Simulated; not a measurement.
Records of electronic-structure calculations.

```
Which settings matter for the resistivity of NbB2 (P6/mmm)
1.0
     3.09241    0.00000    0.00000
    -1.54620    2.67810    0.00000
     0.00000    0.00000    3.29528
Nb B
1 2
Direct
  0.00000 0.00000 0.00000
  0.33333 0.66667 0.50000
  0.66667 0.33333 0.50000
# method: DFT PBEsol, scalar-relativistic, plane waves, PAW
# program: unnamed code
# settings of one run: cutoff 420 eV, 12×12×10 k-mesh, Methfessel-Paxton occupations, smearing width 0.2 eV, 12×12×12 scattering mesh, 3×3×2 q-mesh
# cost: 17 runs, 13 min in all on 8 threads of Arm Neoverse V1, shared host (the runs of this entry)
# notes: The resistivity is not converged: the component that moves most changes by 70 % between the two finest meshes at 300 K. In the run quoted no mode is imaginary at the wavevectors of the 3×3×2 mesh; another run of the session found or stopped at an imaginary mode. Only scattering by harmonic phonons counts; impurities, grain boundaries and thermal expansion are left out.
# run: PBEsol, q 3×3×2, k 12×12×10, scattering 12×12×12 (k mesh 12×12×10)
# coupling constant λ: 0.728
# log mean phonon energy ħω_log: 30.9 meV
# states at the Fermi level: 0.514 states/eV/spin/cell
# resistivity at 300 K: 11.3, 11.3, 9.2 μΩ cm (xx, yy, zz)
# Drude plasma energy: 7.38, 7.38, 8.55 eV (xx, yy, zz)
# resistivity times mean free path: 7.79, 7.79, 5.59 × 10⁻¹⁶ Ω m² (xx, yy, zz)
# Hall coefficient at 300 K: -10, -10, -6.1 (field along x, y, z) × 10⁻¹¹ m³/C
# change between its two finest scattering meshes: λ 13 %, resistivity at 300 K 70 %
# time of that run: 82 s
```

[Logs are printed without paths, hosts, clocks, repeated set-up lines and the standing remarks that a program may print on its own settings, such as how far it seeks lower states.]

[Hosts, paths, dates, database ids (printed as entryN), source tags and the programs' standing remarks are cut or masked in the printed files.]
